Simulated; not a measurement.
## The complex V_F-H in LiF (Fm-3m) at charge 0

Wanted: the geometry of V_F-H at charge 0 in LiF (Fm-3m), and the states that it brings. We take a cell of 64 host atoms with 1 F taken out and 1 H put in.

Calculated with an electronic-structure code; plane-wave PAW DFT, PBEsol; relaxation and single points of a defect supercell.

This is a report of a sequence of runs, with most program output left out.

## 1. Set-up

The cell holds 64 atoms: 32 Li, 31 F and 1 H. Cell: a = 8.013 Å, b = 8.013 Å, c = 8.013 Å, α = 90.0°, β = 90.0°, γ = 90.0°. It derives from LiF (space group Fm-3m). Nearest the centre at fractional (0.250, 0.500, 0.500): H64 at 0.34 Å, Li56 at 2.00 Å, Li28 at 2.00 Å, Li27 at 2.00 Å, Li25 at 2.00 Å, Li12 at 2.00 Å, Li19 at 2.00 Å, F52 at 2.83 Å.

Structure file:

```xyz
64
Lattice="8.0132 0.0000 0.0000 0.0000 8.0132 0.0000 0.0000 0.0000 8.0132" Properties=species:S:1:pos:R:3 pbc="T T T"
Li    0.0000    0.0000    0.0000
Li    0.0000    2.0033    2.0033
Li    2.0033    0.0000    2.0033
Li    2.0033    2.0033    0.0000
F     0.0000    0.0000    2.0033
F     0.0000    2.0033    0.0000
F     2.0033    0.0000    0.0000
F     2.0033    2.0033    2.0033
Li    0.0000    0.0000    4.0066
Li    0.0000    2.0033    6.0099
Li    2.0033    0.0000    6.0099
Li    2.0033    2.0033    4.0066
F     0.0000    0.0000    6.0099
F     0.0000    2.0033    4.0066
F     2.0033    0.0000    4.0066
F     2.0033    2.0033    6.0099
Li    0.0000    4.0066    0.0000
Li    0.0000    6.0099    2.0033
Li    2.0033    4.0066    2.0033
Li    2.0033    6.0099    0.0000
F     0.0000    4.0066    2.0033
F     0.0000    6.0099    0.0000
F     2.0033    4.0066    0.0000
F     2.0033    6.0099    2.0033
Li    0.0000    4.0066    4.0066
Li    0.0000    6.0099    6.0099
Li    2.0033    4.0066    6.0099
Li    2.0033    6.0099    4.0066
F     0.0000    4.0066    6.0099
F     0.0000    6.0099    4.0066
F     2.0033    6.0099    6.0099
Li    4.0066    0.0000    0.0000
Li    4.0066    2.0033    2.0033
Li    6.0099    0.0000    2.0033
Li    6.0099    2.0033    0.0000
F     4.0066    0.0000    2.0033
F     4.0066    2.0033    0.0000
F     6.0099    0.0000    0.0000
F     6.0099    2.0033    2.0033
Li    4.0066    0.0000    4.0066
Li    4.0066    2.0033    6.0099
Li    6.0099    0.0000    6.0099
Li    6.0099    2.0033    4.0066
F     4.0066    0.0000    6.0099
F     4.0066    2.0033    4.0066
F     6.0099    0.0000    4.0066
F     6.0099    2.0033    6.0099
Li    4.0066    4.0066    0.0000
Li    4.0066    6.0099    2.0033
Li    6.0099    4.0066    2.0033
Li    6.0099    6.0099    0.0000
F     4.0066    4.0066    2.0033
F     4.0066    6.0099    0.0000
F     6.0099    4.0066    0.0000
F     6.0099    6.0099    2.0033
Li    4.0066    4.0066    4.0066
Li    4.0066    6.0099    6.0099
Li    6.0099    4.0066    6.0099
Li    6.0099    6.0099    4.0066
F     4.0066    4.0066    6.0099
F     4.0066    6.0099    4.0066
F     6.0099    4.0066    4.0066
F     6.0099    6.0099    6.0099
H     2.0033    3.6713    4.0066
```

Screening for the image-charge correction: ε∞ = 2.09, ε0 = 9.46, from a response run on this crystal (DFPT, PBEsol) at that run's own cell.

The cell's shortest repeat is 8.0 Å.

## 2. Relaxation, PBEsol

Each atom starts 0.05 Å or so off its site in a random direction: a symmetric start keeps its symmetry, and would miss off-centre moves and Jahn–Teller distortions. Forces are taken at one point at (¼, ¼, ¼).

Contents of q0.relax/input.yaml:

```yaml
crystal:
  lattice:
    - [4.0065877, 0.0, 0.0]
    - [0.0, 4.0065877, 0.0]
    - [0.0, 0.0, 4.0065877]
  atoms:
    - { symbol: Li, position: [0.0, 0.0, 0.0] }
    - { symbol: Li, position: [0.0, 0.5, 0.5] }
    - { symbol: Li, position: [0.5, 0.0, 0.5] }
    - { symbol: Li, position: [0.5, 0.5, 0.0] }
    - { symbol: F, position: [0.0, 0.0, 0.5] }
    - { symbol: F, position: [0.0, 0.5, 0.0] }
    - { symbol: F, position: [0.5, 0.0, 0.0] }
    - { symbol: F, position: [0.5, 0.5, 0.5] }
  supercell: [2, 2, 2]
  defects:
    - { vacancy: 30 }
    - { interstitial: { symbol: H, position: [0.25, 0.458158, 0.5] } }
basis:
  ecutwfc: 420
  xc_grid: 2
hamiltonian:
  xc: pbesol
  pseudopotentials: { kind: paw, paw: { folder: soft_1 }, xc_functional: pbe }
kpoints:
  mp_grid: { grid: [1, 1, 1], shift: [0.25, 0.25, 0.25] }
scf:
  occupations: { method: fixed }
  max_iter: 60
output:
  forces: true
  charged_corrections:
    epsilon: 2.09
    static_epsilon: 9.46
    defect_position: [0.25, 0.5, 0.5]
relax:
  f_tol: 0.02
  max_steps: 80
  random_displacement: { amplitude: 0.05, seed: 3273 }
checkpoint:
  write: "../q0.relax.run"
  compress: false
  write_wavefunctions: true
  write_every: 100000
```

Started as:

```bash
$ dft run input.yaml --threads 8 --pin off --max-ram 15073MiB --backend cpu --events-out ev --progress --plain --runs-dir out
```

Wall time 6.3 s (8 threads of Intel Xeon 6975P-C (Granite Rapids), shared host); peak memory 1.1 GiB.

The steps of the relaxation:

```csv
step,energy less that of the first step (eV),largest force component (eV/Å)
1,0.0000,1.4322
2,-0.3746,0.5447
3,-0.5961,0.0251
4,-0.5961,0.0251
5,-0.5977,0.0020
```

The atoms that moved most (Å, from the sites as typed, ahead of the random displacement, the mean shift of all atoms taken out):

| atom | dx | dy | dz | length |
| --- | --- | --- | --- | --- |
| H64 | 0.000 | 0.330 | 0.000 | 0.330 |
| Li12 | 0.000 | -0.014 | 0.000 | 0.014 |
| Li56 | 0.009 | -0.005 | 0.000 | 0.010 |
| Li25 | -0.008 | -0.006 | 0.000 | 0.010 |
| Li19 | 0.000 | -0.005 | -0.008 | 0.010 |
| Li27 | 0.000 | -0.005 | 0.008 | 0.010 |
| Li49 | -0.002 | -0.007 | 0.002 | 0.007 |
| Li26 | 0.002 | -0.007 | -0.002 | 0.007 |

The largest force component ends at 0.0020 eV/Å, within the tolerance of 0.02 eV/Å. The energy fell by 0.60 eV, counted from the randomly displaced start.

The atoms nearest to the centre after the run:

```
atom  distance (Å)
 H64         0.009
Li28         2.003
Li27         2.011
Li25         2.011
Li56         2.012
Li19         2.012
Li12         2.020
 F31         2.827
 F30         2.828
 F61         2.828
 F24         2.829
 F29         2.833
 F60         2.833
 F21         2.835
 F52         2.835
 F16         2.839
```

Neighbours of the added atoms: H64: Li12 2.01, Li19 2.01, Li27 2.01 Å.

## 3. Single point

This run also reports how far each state near the gap is spread.

Contents of q0.point/input.yaml:

```yaml
crystal:
  checkpoint: "../q0.relax.run"
  host: checkpoint
basis:
  ecutwfc: 420
  xc_grid: 2
hamiltonian:
  xc: pbesol
  pseudopotentials: { kind: paw, paw: { folder: soft_1 }, xc_functional: pbe }
kpoints:
  mp_grid: { grid: [1, 1, 1], shift: [0.25, 0.25, 0.25] }
scf:
  occupations: { method: fixed }
  max_iter: 60
output:
  forces: true
  eigenvalues: true
  charged_corrections:
    epsilon: 2.09
    static_epsilon: 9.46
    defect_position: [0.25, 0.5, 0.5]
  eigenstates: { localisation: true }
  populations: true
  band_densities: [{ bands: [v1, v1] }, { bands: [c1, c1] }]
  write_density: true
  write_potential: true
  volumetric_format: npy
checkpoint:
  read: "../q0.relax.run"
  write: "../q0.point.run"
  compress: false
  write_wavefunctions: false
  write_every: 100000
```

The job ended after 1.4 s (8 threads; peak memory 0.98 GiB).

States next to the filling edge at the first k-point, on the run's own zero (eigenstates.tsv). The participation number counts the atoms that a state is spread over, of 64; bands count from 0.

| spin | band | energy (eV) | occupation | participation | largest share on | share |
| --- | --- | --- | --- | --- | --- | --- |
| both | 151 | 0.734 | 2.00 | 23.8 | F38 | 0.11 |
| both | 152 | 0.734 | 2.00 | 23.8 | F38 | 0.11 |
| both | 153 | 0.765 | 2.00 | 29.8 | F22 | 0.04 |
| both | 154 | 0.814 | 2.00 | 31.2 | F62 | 0.04 |
| both | 155 | 0.814 | 2.00 | 31.2 | F15 | 0.04 |
| both | 156 | 3.073 | 2.00 | 2.4 | H64 | 0.64 |
| both | 157 | 10.390 | 0.00 | 62.2 | H64 | 0.02 |
| both | 158 | 11.028 | 0.00 | 31.9 | H64 | 0.09 |
| both | 159 | 11.028 | 0.00 | 31.9 | H64 | 0.09 |
| both | 160 | 11.311 | 0.00 | 28.3 | H64 | 0.12 |
| both | 161 | 11.501 | 0.00 | 53.2 | Li2 | 0.03 |

Under PBEsol at one point at (¼, ¼, ¼), the highest filled state is spread over 2 of 64 atoms, and the lowest empty one, 7.32 eV above it, is spread over 62 of 64 atoms.

Löwdin populations of the atoms near the centre, and their excess over far atoms of the same element, which can also hold differences between inequivalent host sites (the log counts sites from 0):

```
atom  distance from the centre (Å)  electrons  excess
 H64                          0.01      1.567       -
Li28                          2.00      2.245   0.024
Li27                          2.01      2.245   0.024
Li25                          2.01      2.245   0.024
Li56                          2.01      2.245   0.024
Li19                          2.01      2.245   0.024
Li12                          2.02      2.245   0.024
 F31                          2.83      7.721   0.002
```

Smooth density of the highest filled band in the ac plane at fractional y = 0.500, through the centre, with atoms of Li and F and H within 0.45 Å of it.

Ten steps, logarithmic in the rise over the least value, from '0' (0.0 Å⁻³) to '9' (1.2 Å⁻³), each cell a mean:
```
0000000000000000000000
0000000000000000000000
0000000000000000000000
0000000000011000000001
2100010000132000000013
4200010001431000000001
3100121100220000000000
0002333210000000000000
0023565431000000000000
0135787642000000000000
0235899743110000000001
0135798642100000000000
0124676532000000000000
0013444320000000000000
1001222200110000000000
4300010001330000000000
3200010001232000000013
1000000000021000000012
0000000000000000000000
0000000000000000000000
0000000000000000000000
0000000000000000000000
```
Columns run along a (8.0 Å), rows up along c (8.0 Å). Atoms in or near the plane, at fractional coordinates: Li at (0.00, 0.00), Li at (0.25, 0.25), F at (0.00, 0.25), F at (0.25, 0.00), Li at (0.00, 0.50), Li at (0.25, 0.75), F at (0.00, 0.75), Li at (0.50, 0.00), Li at (0.75, 0.25), F at (0.50, 0.25), F at (0.75, 0.00), Li at (0.50, 0.50), Li at (0.75, 0.75), F at (0.50, 0.75) and more.

Smooth density of the lowest empty band in the ac plane at fractional y = 0.500, through the centre, with atoms of Li and F and H within 0.45 Å of it.

Values in units of 1e-2 Å⁻³, 12 rows by 16 columns, each cell a mean:
```
0.3 0.2 0.1 0.6 0.9 0.2 0.4 0.3 0.3 0.4 0.3 0.6 1.1 0.1 0.3 0.2
0.1 0.2 0.3 0.2 0.2 0.5 0.5 0.3 0.2 0.5 0.6 0.4 0.2 0.3 0.2 0.1
1.5 0.1 0.2 0.4 0.4 0.4 0.2 1.4 2.4 0.2 0.4 0.3 0.5 0.1 0.1 1.3
0.3 0.0 0.1 0.2 0.4 0.7 0.4 0.8 1.4 0.2 0.4 0.3 0.3 0.2 0.1 0.5
0.1 0.0 0.0 0.2 0.7 1.1 1.0 0.5 0.3 0.5 0.5 0.2 0.1 0.2 0.3 0.2
0.5 0.2 0.3 0.4 0.8 0.8 0.7 0.4 0.4 0.3 0.2 1.0 2.0 0.2 0.2 0.3
0.4 0.7 0.9 0.8 0.5 0.2 0.1 0.1 0.3 0.2 0.1 0.7 1.0 0.2 0.4 0.3
0.3 0.6 1.0 0.8 0.3 0.0 0.0 0.0 0.1 0.2 0.3 0.2 0.2 0.5 0.5 0.3
2.5 0.3 0.5 0.4 0.5 0.1 0.0 0.3 1.4 0.2 0.1 0.3 0.5 0.3 0.2 1.3
1.3 0.2 0.5 0.3 0.3 0.2 0.1 0.5 1.2 0.1 0.2 0.3 0.3 0.5 0.3 0.6
0.3 0.5 0.5 0.2 0.1 0.2 0.3 0.1 0.1 0.2 0.3 0.2 0.2 0.4 0.6 0.4
0.5 0.3 0.2 1.0 2.0 0.2 0.2 0.3 0.5 0.2 0.1 1.2 2.1 0.2 0.3 0.3
```
Columns run along a (8.0 Å), rows up along c (8.0 Å). Atoms in or near the plane, at fractional coordinates: Li at (0.00, 0.00), Li at (0.25, 0.25), F at (0.00, 0.25), F at (0.25, 0.00), Li at (0.00, 0.50), Li at (0.25, 0.75), F at (0.00, 0.75), Li at (0.50, 0.00), Li at (0.75, 0.25), F at (0.50, 0.25), F at (0.75, 0.00), Li at (0.50, 0.50), Li at (0.75, 0.75), F at (0.50, 0.75) and more.

Valence density in the ac plane at fractional y = 0.500, through the centre, with atoms of Li and F and H within 0.45 Å of it. It is the smooth field of the valence electrons, not physical close to the nuclei.

Values in units of 1e0 e/Å³, 12 rows by 16 columns, each cell a mean:
```
2.0 0.2 0.4 3.1 4.6 1.0 0.1 1.1 2.0 0.2 0.4 3.1 4.6 1.0 0.1 1.1
0.6 0.2 0.1 0.2 0.3 0.1 0.1 0.4 0.6 0.2 0.1 0.2 0.3 0.1 0.1 0.4
7.4 1.5 0.2 2.1 3.9 0.3 0.5 4.9 7.4 1.4 0.2 2.1 3.8 0.3 0.6 4.8
4.7 1.0 0.1 1.1 2.0 0.2 0.4 3.2 4.7 0.9 0.1 1.1 2.0 0.2 0.4 3.1
0.3 0.1 0.1 0.1 0.2 0.1 0.1 0.2 0.3 0.1 0.1 0.4 0.6 0.2 0.1 0.2
3.8 0.3 0.2 0.6 0.9 0.3 0.1 2.1 3.9 0.3 0.6 4.9 7.3 1.5 0.2 2.1
2.1 0.2 0.1 0.4 0.6 0.2 0.1 1.1 2.1 0.2 0.4 3.2 4.7 1.0 0.1 1.2
0.6 0.2 0.1 0.1 0.1 0.1 0.1 0.5 0.6 0.2 0.1 0.2 0.3 0.1 0.1 0.5
7.4 1.5 0.2 2.1 3.8 0.3 0.5 4.9 7.4 1.4 0.2 2.1 3.8 0.3 0.6 4.8
4.7 1.0 0.1 1.2 2.1 0.2 0.4 3.2 4.7 0.9 0.1 1.1 2.0 0.2 0.4 3.1
0.3 0.1 0.1 0.5 0.6 0.2 0.1 0.2 0.3 0.1 0.1 0.5 0.6 0.2 0.1 0.2
3.9 0.4 0.6 4.9 7.5 1.5 0.2 2.2 3.9 0.3 0.6 4.9 7.4 1.5 0.2 2.1
```
Columns run along a (8.0 Å), rows up along c (8.0 Å). Atoms in or near the plane, at fractional coordinates: Li at (0.00, 0.00), Li at (0.25, 0.25), F at (0.00, 0.25), F at (0.25, 0.00), Li at (0.00, 0.50), Li at (0.25, 0.75), F at (0.00, 0.75), Li at (0.50, 0.00), Li at (0.75, 0.25), F at (0.50, 0.25), F at (0.75, 0.00), Li at (0.50, 0.50), Li at (0.75, 0.75), F at (0.50, 0.75) and more.

## 4. Single point

Contents of q0.s4/input.yaml:

```yaml
crystal:
  checkpoint: "../q0.relax.run"
  host: checkpoint
basis:
  ecutwfc: 420
  xc_grid: 2
hamiltonian:
  xc: pbesol
  pseudopotentials: { kind: paw, paw: { folder: soft_1 }, xc_functional: pbe }
kpoints:
  mp_grid: { grid: [1, 1, 1], shift: [0.25, 0.25, 0.25] }
scf:
  occupations: { method: fixed }
  max_iter: 60
  eigensolver: { kind: davidson }
output:
  forces: true
  eigenvalues: true
  charged_corrections:
    epsilon: 2.09
    static_epsilon: 9.46
    defect_position: [0.25, 0.5, 0.5]
checkpoint:
  write: "../q0.s4.run"
  compress: false
  write_wavefunctions: false
  write_every: 100000
```

Run time: 3.5 s. Hardware: 8 threads; peak memory 1 GiB.

## 5. Single point

q0.s5/input.yaml, as its differences from q0.s4/input.yaml of step 4:

```diff
@@ -14,3 +14,3 @@
   max_iter: 60
-  eigensolver: { kind: davidson }
+  mixing: { algorithm: broyden }
 output:
@@ -23,3 +23,3 @@
 checkpoint:
-  write: "../q0.s4.run"
+  write: "../q0.s5.run"
   compress: false
```

Wall time 2.1 s (8 threads); peak memory 1 GiB.

## 6. A series in threads

q0.s0/input.yaml, as its differences from q0.s5/input.yaml of step 5:

```diff
@@ -14,3 +14,2 @@
   max_iter: 60
-  mixing: { algorithm: broyden }
 output:
@@ -23,3 +22,3 @@
 checkpoint:
-  write: "../q0.s5.run"
+  write: "../q0.s0.run"
   compress: false
```

Single points on the same structure, on Intel Xeon 6975P-C (Granite Rapids), shared host:

```
setting  threads  energy less the last (eV)  largest force (eV/Å)  SCF cycles   time  peak memory (GiB)
      1        1                     0.0000                 0.002          10   11 s               0.92
      2        2                     0.0000                 0.002          10  5.8 s               0.95
      4        4                     0.0000                 0.002          10  3.3 s               0.97
      8        8                     0.0000                 0.002          10    2 s                1.0
```

## 7. Outcome

```json
{"charge": "0", "total moment": "none, the run has no spin polarisation", "energy gained in the first finished relaxation of this state as set up": "0.60 eV, from the start as set up", "largest displacement from the places given at the start": "0.33 Å", "atoms nearest to the centre": "H 0.01, Li 2.00, Li 2.01, Li 2.01, Li 2.01, Li 2.01, Li 2.02 Å", "highest filled state at the first k-point": "spread over 2 of 64 atoms", "lowest empty state at the first k-point": "7.32 eV above it, spread over 62 of 64 atoms"}
```

What this shows: At charge 0 the cell relaxes by 0.60 eV from its start (a figure that depends in part on that start) in its first finished relaxation; after the last one (PBEsol) atoms stand up to 0.33 Å from the places given at the start; at the first k-point the highest filled state is spread over 2 of 64 atoms and the lowest empty one lies 7.32 eV above it. place-levels (PBEsol) holds charge 0 at 0 μB, and puts (+1/0) at 1.93 eV above the valence top, with a gap of 9.06 eV. The energy fell by 0.598 eV from the randomly displaced start; against the sites as typed, H64 ends farthest off, by 0.33 Å, once the mean shift is taken out. Keep in mind: one k-point off the zone centre stands for the whole zone; the images are only 8.0 Å apart; PBEsol makes the gap too small and tends to spread out bound carriers.

[Logs are printed without paths, hosts, clocks, repeated set-up lines and the standing remarks that a program may print on its own settings, such as how far it seeks lower states.]

[Hosts, paths, dates, database ids (printed as entryN), source tags and the programs' standing remarks are cut or masked in the printed files.]

[A defect's name tells the site on which it was built; relaxed atoms can leave that site.]

[For some hosts the program warned that the k-mesh of the response run may be too coarse for force constants and the static dielectric constant; such warnings are not shown here.]
